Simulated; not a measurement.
Planning a GW calculation on CsPbBr3 (Pm-3m).

Symmetry: Pm-3m, No. 221, cubic system. The conventional cell has a = 5.870 Å, b = 5.870 Å, c = 5.870 Å, α = 90.00°, β = 90.00°, γ = 90.00°. Cs has 12 Br at 4.15 Å nearest. Nearest to Pb lie 6 Br at 2.94 Å. Nearest to Br lie 2 Pb at 2.94 Å and 4 Cs at 4.15 Å. Farther neighbours and most contacts between anions are not listed.

```yaml
crystal:
  lattice:
    - [5.87000, 0.00000, 0.00000]
    - [0.00000, 5.87000, 0.00000]
    - [0.00000, 0.00000, 5.87000]
  atoms:
    - { symbol: Cs, position: [0.00000, 0.00000, 0.00000] }
    - { symbol: Pb, position: [0.50000, 0.50000, 0.50000] }
    - { symbol: Br, position: [0.00000, 0.50000, 0.50000] }
    - { symbol: Br, position: [0.50000, 0.00000, 0.50000] }
    - { symbol: Br, position: [0.50000, 0.50000, 0.00000] }
```

The cell and positions come from the Crystallography Open Database and are kept as given unless a step says otherwise. Spin-orbit coupling is left out unless a run names it.

Runs so far (start PBE, PAW set soft_1 files, 2×2×2 mesh). Times are wall times on 1 × NVIDIA H100 80GB HBM3 (shared by 6 runs) with 2 threads of AMD EPYC 7R13 (Zen 3), shared host, good to a factor of about two.

```tsv
bands summed	cutoff (eV)	gap on the mesh (eV)	time
184	50	2.184	4.2 s
481	100	2.357	6.4 s
865	150	2.499	8.9 s
```

What should the next rung give, with 1520 bands and screening to 220 eV, and where is the limit?

The error falls about as one over the bands when the cutoff rises with them. A line through the two highest rungs given predicts 2.576 eV; the run gave 2.599 eV, close to it. The two highest rungs put the limit near 2.732 eV, the pair below near 2.678 eV; their difference is a rough measure of what is unsettled in bands and cutoff; the mesh is a separate error.

Gaps are over the mesh's points; an edge off the mesh would be missed. Limits: not at the basis limit; no spin-orbit coupling; coarse k mesh.

[Paths, hosts, dates, memory and timing lines, banners, echoed tables and standing remarks are left out of the program output.]

[Logs are printed without paths, hosts, clocks, repeated set-up lines and the standing remarks that a program may print on its own settings, such as how far it seeks lower states.]

[Runs of the session that timed out or met a known fault of the program may be left out.]

[Cells called generated may have been cut or substituted from an entry of the Crystallography Open Database or the Materials Project.]

[Hosts, paths, dates, database ids (printed as entryN), source tags and the programs' standing remarks are cut or masked in the printed files.]
